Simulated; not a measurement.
# Charge state 0 of V_Cl in AlClO (Pmmn), part 2 of 2

Wanted: the geometry of V_Cl at charge 0 in AlClO (Pmmn), and the states that it brings. We take a cell of 48 host atoms with 1 Cl taken out.

Plane-wave PAW DFT, LDA; relaxation and single points of a defect supercell.

So far: Starting point; Relaxing the atoms, LDA.

### Step 3. Single point

Level of this step: plane-wave PAW DFT, LDA; single point of a neutral defect supercell on the structure relaxed with LDA.

This run also reports how far each state near the gap is spread, and the spin density at the nuclei.

q0_M1.point/input.yaml

```yaml
crystal:
  checkpoint: "../q0_M1.relax_smeared.run"
  host: checkpoint
basis:
  ecutwfc: 420
  xc_grid: 2
hamiltonian:
  xc: lda
kpoints:
  mp_grid: { grid: [1, 1, 1] }
magnetization:
  spin_polarized: true
  initial_magnetization: 1
  spin_locking: { lock_magnetization: hard }
scf:
  occupations: { method: fermi_dirac, width: 0.01 }
  max_iter: 60
output:
  forces: true
  eigenvalues: true
  charged_corrections:
    epsilon: [3.43, 2.94, 3.12]
    static_epsilon: [9.45, 5.08, 4.65]
    defect_position: [0.5, 0.5, 0.675485]
  eigenstates: { localisation: true }
  populations: true
  efg: {}
  band_densities: [{ bands: [v1, v1] }, { bands: [c1, c1] }]
  write_density: true
  write_potential: true
  volumetric_format: npy
checkpoint:
  write: "../q0_M1.point.run"
  compress: false
  write_wavefunctions: false
  write_every: 100000
```

On the command line:

```console
$ dft run input.yaml --threads 4 --pin off --max-ram 7536MiB --backend cpu --events-out ev --progress --plain --runs-dir out
```

Numbers of over 12 decimals in the logs are rounded to 6 here.

The log of the run:

```text
[...]
crystal.checkpoint: the structure is that of <dir>, a `relax` run, at its step 6: its result, under lda at a charge of 0 e; 47 atoms read, 0 with a starting moment; no density is read with it (checkpoint.read); crystal.structure_sha256 for this input is
[...]
Crystal: 47 atoms, lattice volume = 684.668 Å³
Basis set: ecut = 420 eV, 13393 PW (Γ), exchange–correlation on 128×128×108 points (8 copies of the dense FFT grid, shifted against one another)
Bands: 172, of which v1, the nominal top of the filled ones, is band 125 counted from 1 (124 counted from 0)
Symmetry: 1 space group operations
[...]
k-points: 1
[...]
Starting moments: Σ|m| = 1 μB on 47 of 47 sites
[...]
SCF iter   1: F=—  HF=-32841.314416 eV  |F-HF|=—  |Δ(HF+E_count)|=         —  Δρ=4.06e-2 (↑3.97e-2 ↓4.06e-2)  dr2=5.64e1  dr2_m=9.59e-2  M=1.000 μB ∫|m|=1.009 μB  β_m=0.30  ethr=3.10e-3  ⟨swp⟩=8.0  Hψ=1790  notcnv=0  defer=29
[...]
SCF iter  11: F=-32824.505775 eV  HF=-32824.505775 eV  |F-HF|=1.23e-9  |Δ(HF+E_count)|=   7.14e-9  Δρ=7.19e-7 (↑7.07e-7 ↓7.19e-7)  dr2=1.54e-8  dr2_m=3.56e-11  M=1.000 μB ∫|m|=1.023 μB  ethr=4.02e-11  ⟨swp⟩=22.5  Hψ=3404  notcnv=0
SCF 1 converged in 11 iterations: F = -32824.505775 eV  dr2 = 1.54e-8
[...]
SCF converged after 11 iterations
Stability checked in part: among states of this total moment the steps that led to this state did not find it unstable. No probe was made; neither looks for a lower state of another moment (fixed_total_moment; see scf.lower_state_search)
Magnetization: 1.0000 μB (125.0000 up, 124.0000 down)
Absolute magnetization: 1.0265 μB (∫|ρ↑−ρ↓|, with the PAW one-centre terms)
[...]
Per-site moments (μB) at R_I (Å): [(0.000297721, 0.763155), (0.000297626, 0.763188), (0.000112455, 0.758231), [... 44 left out ...]
Free energy (F): -32824.505775 eV
[...]
Internal energy: -32824.505775 eV  (E = F + TS)
E sigma→0 (E₀):  -32824.505775 eV
Fermi energy:    7.440125 (↑ 8.385370, ↓ 5.844947) eV
[...]
--- Forces (eV/Å), atoms counted from 1 ---
  atom   1  Al     0.00061567    -0.00201426    -0.00201086
  atom   2  Al     0.00270842     0.00034212    -0.00138079
  [... 11 atoms left out ...]
  atom  14  Al     0.00469210     0.00045097    -0.00735065
  [... 3 atoms left out ...]
  atom  18  Cl    -0.00098610    -0.00126092     0.00246491
  [... 3 atoms left out ...]
  atom  22  O     -0.00181827    -0.00226712     0.00465382
  [... 2 atoms left out ...]
  atom  25  Al     0.00062909    -0.00194835    -0.00346683
  [... 4 atoms left out ...]
  atom  30  Cl    -0.00039753    -0.00056920     0.00233207
  [... 2 atoms left out ...]
  atom  33  O     -0.00167719    -0.00051340     0.00239689
  [... 7 atoms left out ...]
  atom  41  Cl     0.00114867    -0.00065951     0.00081371
  [... 2 atoms left out ...]
  atom  44  O     -0.00020084    -0.00003662     0.00334528
  atom  45  O      0.00085781     0.00029403     0.00157881
  atom  46  O      0.00086511    -0.00038869     0.00300550
  [... 1 atom left out ...]
  max |Σ_I F_I| component: 5.69e-6 eV/Å
--- PAW observables at the nuclei: V_zz in 10²¹ V/m², potentials from the cell's mean, atoms counted from 1 ---
  [... 26 lines on atoms farther from the defect left out ...]
  atom  14  Al V_zz =    -2.116934   η = 0.6435   by run symmetry: allowed
            electrostatic potential = -1226.826455 V   contact ρ = 9980.076669 e/Å³   contact ρ_s (e/Å³): all electrons +2.285479, valence +2.313247
  [... 6 lines on atoms farther from the defect left out ...]
  atom  18  Cl V_zz =   -10.627276   η = 0.6506   by run symmetry: allowed
[...]
atom  22  O  V_zz =    +1.524763   η = 0.8230   by run symmetry: allowed
[...]
atom  25  Al V_zz =    -2.118267   η = 0.6381   by run symmetry: allowed
[...]
atom  30  Cl V_zz =   -10.626781   η = 0.6528   by run symmetry: allowed
[...]
atom  33  O  V_zz =    +1.525763   η = 0.8213   by run symmetry: allowed
[...]
atom  41  Cl V_zz =    -8.562910   η = 0.1725   by run symmetry: allowed
[...]
atom  44  O  V_zz =    +1.523768   η = 0.8249   by run symmetry: allowed
[...]
atom  45  O  V_zz =    +1.525217   η = 0.8214   by run symmetry: allowed
[...]
atom  46  O  V_zz =    +1.324576   η = 0.2108   by run symmetry: allowed
[...]
--- Band table (eV) ---
[...]
--- Löwdin populations: 47 sites ---
  site symbol       q [e]    m [muB]
     0     Al      1.8954     0.0021
     1     Al      1.8954     0.0021
  [... 11 atoms left out ...]
    13     Al      1.9943     0.3433
  [... 3 atoms left out ...]
    17     Cl      7.1571     0.0226
  [... 3 atoms left out ...]
    21      O      6.8016     0.0123
  [... 2 atoms left out ...]
    24     Al      1.9950     0.3446
  [... 4 atoms left out ...]
    29     Cl      7.1571     0.0227
  [... 2 atoms left out ...]
    32      O      6.8016     0.0124
  [... 7 atoms left out ...]
    40     Cl      7.1668     0.0025
  [... 2 atoms left out ...]
    43      O      6.8016     0.0123
    44      O      6.8016     0.0124
    45      O      6.7934     0.0813
  [... 1 atom left out ...]
  spilling = 0.008566 (of n_electrons = 249.000000)
--- Band densities, each state counted as filled ---
  window                                       electrons  max residual (eV)  cut levels
  bands: [v1, v1]                    1.000000 + 1.000000             1.6e-4           0
  bands: [c1, c1]                    1.000000 + 1.000000             3.6e-4           0
```

The job ended after 13 s (4 threads of Intel Xeon Platinum 8259CL at 2.50GHz (Skylake/Cascade Lake), shared host; peak memory 1.1 GiB).

From eigenstates.tsv, first k-point; energies on the run's zero. The participation number counts the atoms that a state is spread over, of 47; bands count from 0.

| spin | band | energy (eV) | occupation | participation | largest share on | share |
| --- | --- | --- | --- | --- | --- | --- |
| down | 118 | 3.437 | 1.00 | 12.3 | Cl5 | 0.17 |
| down | 119 | 3.474 | 1.00 | 13.7 | Cl41 | 0.11 |
| down | 120 | 3.567 | 1.00 | 9.8 | Cl19 | 0.11 |
| down | 121 | 3.584 | 1.00 | 14.3 | Cl17 | 0.11 |
| down | 122 | 3.635 | 1.00 | 7.2 | Cl29 | 0.19 |
| down | 123 | 3.769 | 1.00 | 8.7 | Cl7 | 0.13 |
| down | 124 | 7.921 | 0.00 | 6.6 | Al25 | 0.26 |
| down | 125 | 9.904 | 0.00 | 43.5 | Al25 | 0.04 |
| down | 126 | 10.612 | 0.00 | 27.6 | Al4 | 0.05 |
| down | 127 | 10.674 | 0.00 | 40.8 | Al13 | 0.04 |
| down | 128 | 10.705 | 0.00 | 24.1 | Cl17 | 0.06 |
| up | 119 | 3.472 | 1.00 | 13.8 | Cl17 | 0.10 |
| up | 120 | 3.566 | 1.00 | 9.8 | Cl19 | 0.11 |
| up | 121 | 3.582 | 1.00 | 14.2 | Cl17 | 0.11 |
| up | 122 | 3.625 | 1.00 | 7.2 | Cl29 | 0.19 |
| up | 123 | 3.767 | 1.00 | 8.7 | Cl7 | 0.13 |
| up | 124 | 6.959 | 1.00 | 5.5 | Al25 | 0.29 |
| up | 125 | 9.812 | 0.00 | 44.6 | Cl8 | 0.03 |
| up | 126 | 10.304 | 0.00 | 6.2 | Al14 | 0.26 |
| up | 127 | 10.592 | 0.00 | 27.8 | Al4 | 0.06 |
| up | 128 | 10.659 | 0.00 | 40.4 | Al15 | 0.04 |
| up | 129 | 10.737 | 0.00 | 20.5 | Cl6 | 0.07 |

Under LDA at the zone centre alone, the highest filled state is spin up, spread over 6 of 47 atoms, and the lowest empty one, 0.96 eV above it, is spin down, spread over 7 of 47 atoms.

Löwdin populations of the atoms near the centre, and their excess over far atoms of the same element, which can also hold differences between inequivalent host sites (the log counts sites from 0):

| atom | distance from the centre (Å) | electrons | excess |
| --- | --- | --- | --- |
| Al14 | 2.25 | 1.994 | 0.096 |
| Al25 | 2.26 | 1.995 | 0.096 |
| O46 | 2.94 | 6.793 | -0.009 |
| Cl18 | 3.00 | 7.157 | -0.009 |
| Cl30 | 3.01 | 7.157 | -0.009 |
| O44 | 3.16 | 6.802 | -0.001 |
| O45 | 3.17 | 6.802 | -0.001 |
| O22 | 3.18 | 6.802 | -0.001 |

The largest moments in the atoms' spheres: O46 0.07, Al25 0.03, Al14 0.03, Cl30 0.02, Cl18 0.02, O33 0.01 μB.

Contact couplings A = (2/3) μ0 ge μB gN μN ρs / (2S h), for each element's most abundant magnetic isotope:

| atom | isotope | distance from the centre (Å) | contact spin density (e/Å³) | A (MHz) |
| --- | --- | --- | --- | --- |
| Al25 | 27Al | 2.26 | 2.30 | 397.5 |
| Al14 | 27Al | 2.25 | 2.29 | 394.8 |
| O46 | 17O | 2.94 | 0.783 | -70.3 |
| Cl30 | 35Cl | 3.01 | 0.736 | 47.8 |
| Cl18 | 35Cl | 3.00 | 0.734 | 47.7 |
| O33 | 17O | 3.18 | 0.321 | -28.8 |
| O45 | 17O | 3.17 | 0.321 | -28.8 |
| O22 | 17O | 3.18 | 0.320 | -28.8 |
| O44 | 17O | 3.16 | 0.320 | -28.8 |
| Cl5 | 35Cl | 6.22 | 0.343 | 22.3 |

Spin density in the ac plane at fractional y = 0.500, through the centre, with atoms of Cl and O within 0.45 Å of it.

Values in e/Å³, 11 rows by 16 columns, each cell a mean:
```
0.00 0.00 0.00 0.00 0.03 0.00 0.01 0.01 0.02 0.01 0.00 0.02 0.01 0.00 0.00 0.00
0.00 0.00 0.00 0.00 0.00 0.01 0.05 0.08 0.09 0.06 0.02 0.00 0.00 0.00 0.00 0.00
0.00 0.00 0.00 0.00 0.00 0.02 0.05 0.08 0.08 0.06 0.02 0.00 0.00 0.00 0.00 0.00
0.00 0.00 0.00 0.00 0.00 0.01 0.02 0.03 0.03 0.02 0.01 0.00 0.00 0.00 0.00 0.00
0.00 0.00 0.00 0.00 0.00 0.00 0.00 0.01 0.01 0.01 0.00 0.00 0.00 0.00 0.00 0.00
0.00 0.00 0.00 0.00 0.00 0.00 0.00 0.00 0.00 0.00 0.00 0.00 0.00 0.00 0.00 0.00
0.00 0.00 0.00 0.00 0.00 0.00 0.00 0.00 0.00 0.00 0.00 0.00 0.00 0.00 0.00 0.00
0.00 0.00 0.00 0.00 0.00 0.00 0.00 0.00 0.00 0.00 0.00 0.00 0.00 0.00 0.00 0.00
0.00 0.00 0.00 0.00 0.00 0.00 0.00 0.01 0.01 0.00 0.00 0.00 0.00 0.00 0.00 0.00
0.00 0.00 0.00 0.00 0.00 0.00 0.00 0.02 0.04 0.00 0.00 0.00 0.00 0.00 0.00 0.00
0.00 0.00 0.00 0.00 0.00 0.00 0.00 0.07 0.13 0.00 0.00 0.00 0.00 0.00 0.00 0.00
```
Columns run along a (9.5 Å), rows up along c (7.6 Å). Atoms in or near the plane, at fractional coordinates: Cl at (0.00, 0.67), Cl at (0.25, 0.33), O at (0.25, 0.95), O at (0.00, 0.05), Cl at (0.75, 0.33), O at (0.75, 0.95), O at (0.50, 0.06).

Electrostatic potential energy in the ac plane at fractional y = 0.500, through the centre, with atoms of Cl and O within 0.45 Å of it. With pseudopotentials it is smooth inside the atoms' cores, unlike the true potential.

Values in eV, 11 rows by 16 columns, each cell a mean:
```
 -1   4   4 -29 -39  -3   4   3   2   4   4 -30 -39  -2   4   1
  5   5   6   2  -2   6   4   6   7   5   6   1  -2   6   4   5
-22   1   9  10  10   9   9   9  10   9   9  10  10   9   5 -16
-45 -11  10  11  11  11  11  11  11  11  11  11  11  10   1 -40
-15   4  11  11  11  12  12  12  12  12  12  11  11  11   8 -10
 10  11  11   8   8  10  12  12  12  12  11   9   8  10  11  10
 11  11   5 -23 -27   1  11  12  12  11   6 -20 -29  -2  10  11
 11  10   0 -39 -43  -8  10  11  11  10   2 -37 -44 -12   9  11
 10   9   5  -6  -8   4   8  10  10   9   6  -5  -9   3   8  10
-14   4   4   5   6   5   5 -12 -19   3   4   5   6   4   5  -7
-39  -2   5  -6 -12   4   4 -27 -37  -1   5  -7 -11   4   4 -29
```
Columns run along a (9.5 Å; values clipped at the 3rd and 97th percentile), rows up along c (7.6 Å). Atoms in or near the plane, at fractional coordinates: Cl at (0.00, 0.67), Cl at (0.25, 0.33), O at (0.25, 0.95), O at (0.00, 0.05), Cl at (0.75, 0.33), O at (0.75, 0.95), O at (0.50, 0.06).

Valence density in the ac plane at fractional y = 0.500, through the centre, with atoms of Cl and O within 0.45 Å of it. It is the smooth field of the valence electrons, not physical close to the nuclei.

Values in e/Å³, 11 rows by 16 columns, each cell a mean:
```
0.9 0.3 0.5 3.8 5.5 1.0 0.2 0.5 0.7 0.3 0.5 4.0 5.4 0.9 0.2 0.7
0.3 0.2 0.2 0.8 1.1 0.3 0.1 0.2 0.2 0.1 0.2 0.8 1.1 0.3 0.2 0.3
1.3 0.6 0.1 0.1 0.1 0.1 0.1 0.1 0.1 0.1 0.1 0.1 0.1 0.1 0.4 1.2
1.0 1.0 0.1 0.0 0.0 0.0 0.0 0.0 0.0 0.0 0.0 0.0 0.0 0.1 0.6 1.4
1.1 0.4 0.1 0.0 0.0 0.0 0.0 0.0 0.0 0.0 0.0 0.0 0.0 0.0 0.2 0.9
0.1 0.1 0.1 0.2 0.2 0.1 0.0 0.0 0.0 0.0 0.1 0.2 0.2 0.1 0.1 0.1
0.0 0.1 0.4 1.3 1.3 0.6 0.1 0.0 0.0 0.0 0.3 1.2 1.4 0.7 0.1 0.0
0.0 0.1 0.6 1.4 1.2 0.9 0.1 0.0 0.0 0.1 0.5 1.5 1.1 1.1 0.2 0.0
0.1 0.1 0.3 0.9 0.9 0.4 0.1 0.1 0.2 0.1 0.3 0.8 1.0 0.4 0.1 0.1
2.2 0.5 0.2 0.2 0.3 0.2 0.3 2.0 2.8 0.6 0.2 0.2 0.3 0.2 0.3 1.6
5.3 0.9 0.3 1.4 1.9 0.5 0.5 3.5 4.9 0.9 0.3 1.4 1.9 0.4 0.5 3.8
```
Columns run along a (9.5 Å), rows up along c (7.6 Å). Atoms in or near the plane, at fractional coordinates: Cl at (0.00, 0.67), Cl at (0.25, 0.33), O at (0.25, 0.95), O at (0.00, 0.05), Cl at (0.75, 0.33), O at (0.75, 0.95), O at (0.50, 0.06).

From the caveats of place-levels on the LDA run of this state at the zone centre alone, each cut to its opening words:

- charge 0 (1 μB): its only k-point is the zone centre, where a defect's energies can be off by tenths of an eV or more
- charge 0 (1 μB): its displacements don't fall off away from the defect: farther atoms stand 0.018 Å off the host's places

### Step 4. Summary of results

```json
{"charge": "0", "total moment": "1.00 μB, locked in the input", "energy gained in the first finished relaxation of this state as set up": "2.06 eV, from the randomly displaced start", "largest displacement from the ideal sites": "0.11 Å", "atoms nearest to the centre": "Al 2.25, Al 2.26, O 2.94, Cl 3.00, Cl 3.01, O 3.16, O 3.17, O 3.18, O 3.18 Å", "highest filled state at the first k-point": "spin up, spread over 6 of 47 atoms", "lowest empty state at the first k-point": "0.96 eV above it, spin down, spread over 7 of 47 atoms", "largest contact hyperfine coupling": "398 MHz (27Al, Al25)"}
```

What this shows: At charge 0 the cell relaxes by 2.06 eV from its start (a figure that depends in part on that start) in its first finished relaxation; after the last one (LDA) atoms stand up to 0.11 Å from the ideal sites; at the first k-point the highest filled state is spread over 6 of 47 atoms and the lowest empty one lies 0.96 eV above it. place-levels (LDA) holds charge 0 at 1 μB. The energy fell by 2.057 eV from the randomly displaced start; against the sites as typed, Cl18 ends farthest off, by 0.11 Å, once the mean shift is taken out. Limits: sampling at the zone centre alone can move energies of charged and open-shell states by tenths of an eV or more in cells of this size; the images are only 7.6 Å apart; LDA makes the gap too small and tends to spread out bound carriers.

[Logs are printed without paths, hosts, clocks, repeated set-up lines and the standing remarks that a program may print on its own settings, such as how far it seeks lower states.]

[Hosts, paths, dates, database ids (printed as entryN), source tags and the programs' standing remarks are cut or masked in the printed files.]

[A defect's name tells the site on which it was built; relaxed atoms can leave that site.]

[For some hosts the program warned that the k-mesh of the response run may be too coarse for force constants and the static dielectric constant; such warnings are not shown here.]
